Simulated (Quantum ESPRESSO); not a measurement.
# TePb (Fm-3m): what a setting does to the phonons, part 4 of 7

Which settings are enough for the phonons of TePb (Fm-3m)?

Quantum ESPRESSO 7.5; DFT LDA, scalar-relativistic, plane waves, PseudoDojo norm-conserving pseudopotentials.

So far. Step 18 (Zone-centre response, cutoff 102 Ry): The highest optical mode without the LO-TO term lies at 44.9 cm⁻¹, -0.0 from the run before. Step 19 (The series together: ecutwfc): The optical modes lie up to 4.2 cm⁻¹ from the reference run of the series, and 0.01 cm⁻¹ in the run next to it. These are the frequencies of ph.x before the sum rule. The relaxed cell has a = 6.380 Å (conventional setting).

### Step 21. Zone-centre response, k mesh 2×2×2

The response is a sum over the zone, so the k mesh is scanned at a fixed cell.

It starts from a fresh copy of the ground state of step 20.

File ph.in:

```
phonons
 &inputph
    prefix='x',
    outdir='./tmp',
    fildyn='s.dyn',
    tr2_ph=1.0d-18,
    epsil=.true.,
 /
0.000000000000 0.000000000000 0.000000000000
```

Launch:

```console
OMP_NUM_THREADS=1 mpirun -n 8 ph.x -nk 2 -in ph.in > ph.out
```

Output:

```text
[banners, grids, parts of the stress and lines that vanish by symmetry left out]
[banner, memory and clock lines left out]
Program PHONON v.7.5

[...]
Exchange-correlation= PW
                           (   1   4   0   0   0   0   0)
[...]
kinetic-energy cut-off    =      82.0000  Ry
     charge density cut-off    =     328.0000  Ry
     convergence threshold     =      1.0E-18
[...]
Exchange-correlation= PW
                           (   1   4   0   0   0   0   0)
[...]
q = (   0.0000000   0.0000000   0.0000000 )
     49 Sym.Ops. (with q -> -q+G )
     G cutoff = 1207.8320  (  10975 G-vectors)     FFT grid: ( 50, 50, 50)
     number of k points=     3
[...]
Mode symmetry, O_h (m-3m)  point group:
[...]
Dielectric constant
[...]
End of electric fields calculation
          Dielectric constant in cartesian axis
          (     729.211795912      -0.000000000      -0.000000000 )
[...]
Ey  (        0.00000      -34.81187        0.00000 )
      Ez  (        0.00000        0.00000      -34.81187 )
           atom    2  Pb    Mean Z*:       11.46953
      Ex  (       11.46953        0.00000       -0.00000 )
      Ey  (        0.00000       11.46953       -0.00000 )
      Ez  (       -0.00000       -0.00000       11.46953 )
          Effective charges Sum: Mean:      -23.34235
[...]
Effective charges (d Force / dE) in cartesian axis with asr applied:
           atom    1  Te    Mean Z*:      -23.14070
[...]
atom    2  Pb    Mean Z*:       23.14070
[...]
q = (    0.000000000   0.000000000   0.000000000 )
[...]
freq (    1) =      -6.581988 [THz] =    -219.551493 [cm-1]
     freq (    2) =      -6.581988 [THz] =    -219.551493 [cm-1]
     freq (    3) =      -6.581988 [THz] =    -219.551493 [cm-1]
     freq (    4) =      -0.030730 [THz] =      -1.025029 [cm-1]
     freq (    5) =      -0.030730 [THz] =      -1.025029 [cm-1]
     freq (    6) =      -0.030730 [THz] =      -1.025029 [cm-1]
[...]
Mode symmetry, O_h (m-3m)  point group:
     freq (   1-   3) =       -219.6  [cm-1]   --> T_1u G_15  G_4- I
     freq (   4-   6) =         -1.0  [cm-1]   --> T_1u G_15  G_4- I
```

Run time: 56 s. Hardware: 8 MPI ranks of Intel Xeon at 2.70GHz, shared host.

### Step 22. Ground state, k mesh 3×3×3

File scf.in:

```
 &control
    calculation='scf',
    prefix='x',
    outdir='./tmp',
    pseudo_dir='./pseudo',
    tprnfor=.true.,
    tstress=.true.,
 /
 &system
    ibrav=2,
    celldm(1)=12.05719318,
    nat=2,
    ntyp=2,
    ecutwfc=82.0,
    occupations='fixed',
    nbnd=17,
 /
 &electrons
    conv_thr=1.0d-12,
    mixing_beta=0.7,
    electron_maxstep=100,
 /
ATOMIC_SPECIES
 Te    127.6000  Te.upf
 Pb    207.2000  Pb.upf
ATOMIC_POSITIONS crystal
 Te     0.500000000   0.500000000   0.500000000
 Pb     0.000000000   0.000000000   0.000000000
K_POINTS automatic
 3 3 3 0 0 0
```

Launch:

```console
OMP_NUM_THREADS=1 mpirun -n 8 pw.x -nk 4 -in scf.in > scf.out
```

Output:

```text
[banners, grids, parts of the stress and lines that vanish by symmetry left out]
[banner, memory and clock lines left out]
Program PWSCF v.7.5

[...]
kinetic-energy cutoff     =      82.0000  Ry
     charge density cutoff     =     328.0000  Ry
     scf convergence threshold =      1.0E-12
[...]
Exchange-correlation= SLA  PW   NOGX NOGC
                           (   1   4   0   0   0   0   0)
[...]
48 Sym. Ops., with inversion, found
[...]
number of k points=     4
[...]
End of self-consistent calculation
[...]
highest occupied, lowest unoccupied level (ev):     8.8899   10.6786
!    total energy              =    -349.84448135 Ry
[...]
convergence has been achieved in  11 iterations
[...]
atom    1 type  1   force =     0.00000000    0.00000000    0.00000000
     atom    2 type  2   force =     0.00000000    0.00000000   -0.00000000
     Total force =     0.000000     Total SCF correction =     0.000000
[...]
total   stress  (Ry/bohr**3)                   (kbar)     P=       -0.73
[...]
XML data file, charge density, pseudopotentials, collected wavefunctions
```

Wall time 3 s (8 MPI ranks); 22 s of CPU time.

### Step 23. Zone-centre response, k mesh 3×3×3

It starts from a fresh copy of the ground state of step 22.

ph.in is that of step 21.

Launch:

```console
OMP_NUM_THREADS=1 mpirun -n 8 ph.x -nk 4 -in ph.in > ph.out
```

Output:

```text
[banners, grids, parts of the stress and lines that vanish by symmetry left out]
[banner, memory and clock lines left out]
Program PHONON v.7.5

[...]
Exchange-correlation= PW
                           (   1   4   0   0   0   0   0)
[...]
kinetic-energy cut-off    =      82.0000  Ry
     charge density cut-off    =     328.0000  Ry
     convergence threshold     =      1.0E-18
[...]
Exchange-correlation= PW
                           (   1   4   0   0   0   0   0)
[...]
q = (   0.0000000   0.0000000   0.0000000 )
     49 Sym.Ops. (with q -> -q+G )
     G cutoff = 1207.8320  (  21946 G-vectors)     FFT grid: ( 50, 50, 50)
     number of k points=     4
[...]
Mode symmetry, O_h (m-3m)  point group:
[...]
Dielectric constant
[...]
End of electric fields calculation
          Dielectric constant in cartesian axis
          (      13.700129404      -0.000000000       0.000000000 )
[...]
Ey  (       -0.00000       -3.45338        0.00000 )
      Ez  (       -0.00000        0.00000       -3.45338 )
           atom    2  Pb    Mean Z*:        5.22144
      Ex  (        5.22144       -0.00000        0.00000 )
      Ey  (        0.00000        5.22144        0.00000 )
      Ez  (        0.00000        0.00000        5.22144 )
          Effective charges Sum: Mean:        1.76806
[...]
Effective charges (d Force / dE) in cartesian axis with asr applied:
           atom    1  Te    Mean Z*:       -4.33741
[...]
atom    2  Pb    Mean Z*:        4.33741
[...]
q = (    0.000000000   0.000000000   0.000000000 )
[...]
freq (    1) =      -0.714963 [THz] =     -23.848595 [cm-1]
     freq (    2) =      -0.714963 [THz] =     -23.848595 [cm-1]
     freq (    3) =      -0.714963 [THz] =     -23.848595 [cm-1]
     freq (    4) =       0.024688 [THz] =       0.823511 [cm-1]
     freq (    5) =       0.024688 [THz] =       0.823511 [cm-1]
     freq (    6) =       0.024688 [THz] =       0.823511 [cm-1]
[...]
Mode symmetry, O_h (m-3m)  point group:
     freq (   1-   3) =        -23.8  [cm-1]   --> T_1u G_15  G_4- I
     freq (   4-   6) =          0.8  [cm-1]   --> T_1u G_15  G_4- I
```

Elapsed: 61 s, on 8 MPI ranks; 8.1 min of CPU time.

### Step 24. Self-consistent run for the response, k mesh 4×4×4

Changes to scf.in since step 22:

```diff
@@ -29,2 +29,2 @@
 K_POINTS automatic
- 3 3 3 0 0 0
+ 4 4 4 0 0 0
```

Launch:

```console
OMP_NUM_THREADS=1 mpirun -n 8 pw.x -nk 8 -in scf.in > scf.out
```

Output:

```text
[banners, grids, parts of the stress and lines that vanish by symmetry left out]
[banner, memory and clock lines left out]
Program PWSCF v.7.5

[...]
kinetic-energy cutoff     =      82.0000  Ry
     charge density cutoff     =     328.0000  Ry
     scf convergence threshold =      1.0E-12
[...]
Exchange-correlation= SLA  PW   NOGX NOGC
                           (   1   4   0   0   0   0   0)
[...]
48 Sym. Ops., with inversion, found
[...]
number of k points=     8
[...]
End of self-consistent calculation
[...]
highest occupied, lowest unoccupied level (ev):     9.3151    9.8907
!    total energy              =    -349.83984853 Ry
[...]
convergence has been achieved in  12 iterations
[...]
atom    1 type  1   force =     0.00000000    0.00000000    0.00000000
     atom    2 type  2   force =     0.00000000    0.00000000    0.00000000
     Total force =     0.000000     Total SCF correction =     0.000000
[...]
total   stress  (Ry/bohr**3)                   (kbar)     P=        0.06
[...]
XML data file, charge density, pseudopotentials, collected wavefunctions
```

The job ended after 5.7 s (8 MPI ranks; 43 s of CPU time).

### Step 25. Zone-centre response, k mesh 4×4×4

It starts from a fresh copy of the ground state of step 24.

ph.in is that of step 23.

Launch:

```console
OMP_NUM_THREADS=1 mpirun -n 8 ph.x -nk 8 -in ph.in > ph.out
```

Output:

```text
[banners, grids, parts of the stress and lines that vanish by symmetry left out]
[banner, memory and clock lines left out]
Program PHONON v.7.5

[...]
Exchange-correlation= PW
                           (   1   4   0   0   0   0   0)
[...]
kinetic-energy cut-off    =      82.0000  Ry
     charge density cut-off    =     328.0000  Ry
     convergence threshold     =      1.0E-18
[...]
Exchange-correlation= PW
                           (   1   4   0   0   0   0   0)
[...]
q = (   0.0000000   0.0000000   0.0000000 )
     49 Sym.Ops. (with q -> -q+G )
     G cutoff = 1207.8320  (  43895 G-vectors)     FFT grid: ( 50, 50, 50)
     number of k points=     8
[...]
Mode symmetry, O_h (m-3m)  point group:
[...]
Dielectric constant
[...]
End of electric fields calculation
          Dielectric constant in cartesian axis
          (      55.116070189      -0.000000000      -0.000000000 )
[...]
Ey  (       -0.00000       -5.46260       -0.00000 )
      Ez  (       -0.00000       -0.00000       -5.46260 )
           atom    2  Pb    Mean Z*:        4.93507
      Ex  (        4.93507       -0.00000       -0.00000 )
      Ey  (       -0.00000        4.93507        0.00000 )
      Ez  (       -0.00000        0.00000        4.93507 )
          Effective charges Sum: Mean:       -0.52753
[...]
Effective charges (d Force / dE) in cartesian axis with asr applied:
           atom    1  Te    Mean Z*:       -5.19884
[...]
atom    2  Pb    Mean Z*:        5.19884
[...]
q = (    0.000000000   0.000000000   0.000000000 )
[...]
freq (    1) =      -1.199898 [THz] =     -40.024274 [cm-1]
     freq (    2) =      -1.199898 [THz] =     -40.024274 [cm-1]
     freq (    3) =      -1.199898 [THz] =     -40.024274 [cm-1]
     freq (    4) =       0.031483 [THz] =       1.050150 [cm-1]
     freq (    5) =       0.031483 [THz] =       1.050150 [cm-1]
     freq (    6) =       0.031483 [THz] =       1.050150 [cm-1]
[...]
Mode symmetry, O_h (m-3m)  point group:
     freq (   1-   3) =        -40.0  [cm-1]   --> T_1u G_15  G_4- I
     freq (   4-   6) =          1.1  [cm-1]   --> T_1u G_15  G_4- I
```

The job ended after 79 s (8 MPI ranks).

### Step 26. Self-consistent run for the response, k mesh 6×6×6

Changes to scf.in since step 24:

```diff
@@ -29,2 +29,2 @@
 K_POINTS automatic
- 4 4 4 0 0 0
+ 6 6 6 0 0 0
```

Launch:

```console
OMP_NUM_THREADS=1 mpirun -n 8 pw.x -nk 8 -in scf.in > scf.out
```

Output:

```text
[banners, grids, parts of the stress and lines that vanish by symmetry left out]
[banner, memory and clock lines left out]
Program PWSCF v.7.5

[...]
kinetic-energy cutoff     =      82.0000  Ry
     charge density cutoff     =     328.0000  Ry
     scf convergence threshold =      1.0E-12
[...]
Exchange-correlation= SLA  PW   NOGX NOGC
                           (   1   4   0   0   0   0   0)
[...]
48 Sym. Ops., with inversion, found
[...]
number of k points=    16
[...]
End of self-consistent calculation
[...]
highest occupied, lowest unoccupied level (ev):     9.3179    9.8932
!    total energy              =    -349.84045713 Ry
[...]
convergence has been achieved in  13 iterations
[...]
atom    1 type  1   force =     0.00000000    0.00000000    0.00000000
     atom    2 type  2   force =     0.00000000    0.00000000    0.00000000
     Total force =     0.000000     Total SCF correction =     0.000000
[...]
total   stress  (Ry/bohr**3)                   (kbar)     P=        0.11
[...]
XML data file, charge density, pseudopotentials, collected wavefunctions
```

Wall time 7.8 s (8 MPI ranks); 60 s of CPU time.

### Step 27. Linear response at Γ, k mesh 6×6×6

It starts from a fresh copy of the ground state of step 26.

ph.in is that of step 25.

Launch:

```console
OMP_NUM_THREADS=1 mpirun -n 8 ph.x -nk 8 -in ph.in > ph.out
```

Output:

```text
[banners, grids, parts of the stress and lines that vanish by symmetry left out]
[banner, memory and clock lines left out]
Program PHONON v.7.5

[...]
Exchange-correlation= PW
                           (   1   4   0   0   0   0   0)
[...]
kinetic-energy cut-off    =      82.0000  Ry
     charge density cut-off    =     328.0000  Ry
     convergence threshold     =      1.0E-18
[...]
Exchange-correlation= PW
                           (   1   4   0   0   0   0   0)
[...]
q = (   0.0000000   0.0000000   0.0000000 )
     49 Sym.Ops. (with q -> -q+G )
     G cutoff = 1207.8320  (  43895 G-vectors)     FFT grid: ( 50, 50, 50)
     number of k points=    16
[...]
Mode symmetry, O_h (m-3m)  point group:
[...]
Dielectric constant
[...]
End of electric fields calculation
          Dielectric constant in cartesian axis
          (      36.429564279      -0.000000000       0.000000000 )
[...]
Ey  (       -0.00000       -5.67331       -0.00000 )
      Ez  (       -0.00000       -0.00000       -5.67331 )
           atom    2  Pb    Mean Z*:        5.62688
      Ex  (        5.62688        0.00000        0.00000 )
      Ey  (        0.00000        5.62688       -0.00000 )
      Ez  (        0.00000       -0.00000        5.62688 )
          Effective charges Sum: Mean:       -0.04643
[...]
Effective charges (d Force / dE) in cartesian axis with asr applied:
           atom    1  Te    Mean Z*:       -5.65010
[...]
atom    2  Pb    Mean Z*:        5.65010
[...]
q = (    0.000000000   0.000000000   0.000000000 )
[...]
freq (    1) =      -0.015223 [THz] =      -0.507769 [cm-1]
     freq (    2) =      -0.015223 [THz] =      -0.507769 [cm-1]
     freq (    3) =      -0.015223 [THz] =      -0.507769 [cm-1]
     freq (    4) =       1.095224 [THz] =      36.532751 [cm-1]
     freq (    5) =       1.095224 [THz] =      36.532751 [cm-1]
     freq (    6) =       1.095224 [THz] =      36.532751 [cm-1]
[...]
Mode symmetry, O_h (m-3m)  point group:
     freq (   1-   3) =         -0.5  [cm-1]   --> T_1u G_15  G_4- I
     freq (   4-   6) =         36.5  [cm-1]   --> T_1u G_15  G_4- I
```

Elapsed: 2.9 min, on 8 MPI ranks; 23 min of CPU time.

### Step 28. Linear response at Γ, k mesh 8×8×8

It starts from a fresh copy of the ground state of step 4.

ph.in is that of step 27.

Output:

```text
[banners, grids, parts of the stress and lines that vanish by symmetry left out]
[banner, memory and clock lines left out]
Program PHONON v.7.5

[...]
Exchange-correlation= PW
                           (   1   4   0   0   0   0   0)
[...]
kinetic-energy cut-off    =      82.0000  Ry
     charge density cut-off    =     328.0000  Ry
     convergence threshold     =      1.0E-18
[...]
Exchange-correlation= PW
                           (   1   4   0   0   0   0   0)
[...]
q = (   0.0000000   0.0000000   0.0000000 )
     49 Sym.Ops. (with q -> -q+G )
     G cutoff = 1207.8320  (  43895 G-vectors)     FFT grid: ( 50, 50, 50)
     number of k points=    29
[...]
Mode symmetry, O_h (m-3m)  point group:
[...]
Dielectric constant
[...]
End of electric fields calculation
          Dielectric constant in cartesian axis
          (      34.583054096       0.000000000       0.000000000 )
[...]
Ey  (        0.00000       -5.90127       -0.00000 )
      Ez  (        0.00000        0.00000       -5.90127 )
           atom    2  Pb    Mean Z*:        5.84587
      Ex  (        5.84587       -0.00000        0.00000 )
      Ey  (       -0.00000        5.84587       -0.00000 )
      Ez  (        0.00000       -0.00000        5.84587 )
          Effective charges Sum: Mean:       -0.05540
[...]
Effective charges (d Force / dE) in cartesian axis with asr applied:
           atom    1  Te    Mean Z*:       -5.87357
[...]
atom    2  Pb    Mean Z*:        5.87357
[...]
q = (    0.000000000   0.000000000   0.000000000 )
[...]
freq (    1) =       0.028849 [THz] =       0.962309 [cm-1]
     freq (    2) =       0.028849 [THz] =       0.962309 [cm-1]
     freq (    3) =       0.028849 [THz] =       0.962309 [cm-1]
     freq (    4) =       1.345091 [THz] =      44.867404 [cm-1]
     freq (    5) =       1.345091 [THz] =      44.867404 [cm-1]
     freq (    6) =       1.345091 [THz] =      44.867404 [cm-1]
[...]
Mode symmetry, O_h (m-3m)  point group:
     freq (   1-   3) =          1.0  [cm-1]   --> T_1u G_15  G_4- I
     freq (   4-   6) =         44.9  [cm-1]   --> T_1u G_15  G_4- I
```

The job ended after 5.2 min (8 MPI ranks; 41 min of CPU time).

The highest optical mode without the LO-TO term lies at 44.9 cm⁻¹, +8.3 from the run before.

### Step 29. Self-consistent run for the response, k mesh 12×12×12

Changes to scf.in since step 26:

```diff
@@ -29,2 +29,2 @@
 K_POINTS automatic
- 6 6 6 0 0 0
+ 12 12 12 0 0 0
```

Launch:

```console
OMP_NUM_THREADS=1 mpirun -n 8 pw.x -nk 8 -in scf.in > scf.out
```

Output:

```text
[banners, grids, parts of the stress and lines that vanish by symmetry left out]
[banner, memory and clock lines left out]
Program PWSCF v.7.5

[...]
kinetic-energy cutoff     =      82.0000  Ry
     charge density cutoff     =     328.0000  Ry
     scf convergence threshold =      1.0E-12
[...]
Exchange-correlation= SLA  PW   NOGX NOGC
                           (   1   4   0   0   0   0   0)
[...]
48 Sym. Ops., with inversion, found
[...]
number of k points=    72
[...]
End of self-consistent calculation
[...]
highest occupied, lowest unoccupied level (ev):     9.3180    9.8937
!    total energy              =    -349.84040442 Ry
[...]
convergence has been achieved in  12 iterations
[...]
atom    1 type  1   force =     0.00000000    0.00000000    0.00000000
     atom    2 type  2   force =     0.00000000    0.00000000    0.00000000
     Total force =     0.000000     Total SCF correction =     0.000000
[...]
total   stress  (Ry/bohr**3)                   (kbar)     P=       -0.16
[...]
XML data file, charge density, pseudopotentials, collected wavefunctions
```

Wall time 24 s (8 MPI ranks).

### Step 30. Linear response at Γ, k mesh 12×12×12

It starts from a fresh copy of the ground state of step 29.

ph.in is that of step 28.

Launch:

```console
OMP_NUM_THREADS=1 mpirun -n 8 ph.x -nk 8 -in ph.in > ph.out
```

Output:

```text
[banners, grids, parts of the stress and lines that vanish by symmetry left out]
[banner, memory and clock lines left out]
Program PHONON v.7.5

[...]
Exchange-correlation= PW
                           (   1   4   0   0   0   0   0)
[...]
kinetic-energy cut-off    =      82.0000  Ry
     charge density cut-off    =     328.0000  Ry
     convergence threshold     =      1.0E-18
[...]
Exchange-correlation= PW
                           (   1   4   0   0   0   0   0)
[...]
q = (   0.0000000   0.0000000   0.0000000 )
     49 Sym.Ops. (with q -> -q+G )
     G cutoff = 1207.8320  (  43895 G-vectors)     FFT grid: ( 50, 50, 50)
     number of k points=    72
[...]
Mode symmetry, O_h (m-3m)  point group:
[...]
Dielectric constant
[...]
End of electric fields calculation
          Dielectric constant in cartesian axis
          (      32.748327169       0.000000000       0.000000000 )
[...]
Ey  (       -0.00000       -5.96616       -0.00000 )
      Ez  (       -0.00000       -0.00000       -5.96616 )
           atom    2  Pb    Mean Z*:        5.96925
      Ex  (        5.96925        0.00000        0.00000 )
      Ey  (        0.00000        5.96925       -0.00000 )
      Ez  (        0.00000       -0.00000        5.96925 )
          Effective charges Sum: Mean:        0.00308
[...]
Effective charges (d Force / dE) in cartesian axis with asr applied:
           atom    1  Te    Mean Z*:       -5.96770
[...]
atom    2  Pb    Mean Z*:        5.96770
[...]
q = (    0.000000000   0.000000000   0.000000000 )
[...]
freq (    1) =       0.011945 [THz] =       0.398442 [cm-1]
     freq (    2) =       0.011945 [THz] =       0.398442 [cm-1]
     freq (    3) =       0.011945 [THz] =       0.398442 [cm-1]
     freq (    4) =       1.458912 [THz] =      48.664061 [cm-1]
     freq (    5) =       1.458912 [THz] =      48.664061 [cm-1]
     freq (    6) =       1.458912 [THz] =      48.664061 [cm-1]
[...]
Mode symmetry, O_h (m-3m)  point group:
     freq (   1-   3) =          0.4  [cm-1]   --> T_1u G_15  G_4- I
     freq (   4-   6) =         48.7  [cm-1]   --> T_1u G_15  G_4- I
```

Run time: 8 min. Hardware: 8 MPI ranks; 64 min of CPU time.

The highest optical mode without the LO-TO term lies at 48.7 cm⁻¹, +3.8 from the run before.

### Step 31. The series together: k divisions

No sum rule. Series, by row:

| k divisions (longest) | mode 1 (cm⁻¹) | mode 2 (cm⁻¹) | mode 3 (cm⁻¹) | mode 4 (cm⁻¹) | mode 5 (cm⁻¹) | mode 6 (cm⁻¹) | mean ε∞ | pressure (GPa) | CPU time (s) |
| --- | --- | --- | --- | --- | --- | --- | --- | --- | --- |
| 2 | -219.6 | -219.6 | -219.6 | -1.03 | -1.03 | -1.03 | 729.2 | 8.11 | 464.8 |
| 3 | -23.85 | -23.85 | -23.85 | 0.82 | 0.82 | 0.82 | 13.7 | -0.07 | 505.1 |
| 4 | -40.02 | -40.02 | -40.02 | 1.05 | 1.05 | 1.05 | 55.12 | 0.01 | 671.7 |
| 6 | -0.51 | -0.51 | -0.51 | 36.53 | 36.53 | 36.53 | 36.43 | 0.01 | 1437 |
| 8 | 0.96 | 0.96 | 0.96 | 44.87 | 44.87 | 44.87 | 34.58 | 0 | 2589 |
| 12 | 0.4 | 0.4 | 0.4 | 48.66 | 48.66 | 48.66 | 32.75 | -0.02 | 4036 |

Shifts of the modes along the series. Table of frequency less that of the tightest run, optical mode 1 by k divisions:

| k divisions | frequency less that of the tightest run, optical mode 1 (cm⁻¹) |
| --- | --- |
| 2.00 | -268 |
| 3.00 | -72.5 |
| 4.00 | -88.7 |
| 6.00 | -12.1 |
| 8.00 | -3.79 |
| 12.00 | 0 |

The loosest runs are far off; in its optical modes the run next to the reference lies 3.79 cm⁻¹ from it.

[end of part 4 of 7]

[Host names and launcher messages were left out of these logs when they were recorded.]

[Logs are printed without paths, hosts, clocks, repeated set-up lines and the standing remarks that a program may print on its own settings, such as how far it seeks lower states.]

[Hosts, paths, dates, database ids (printed as entryN), source tags and the programs' standing remarks are cut or masked in the printed files.]
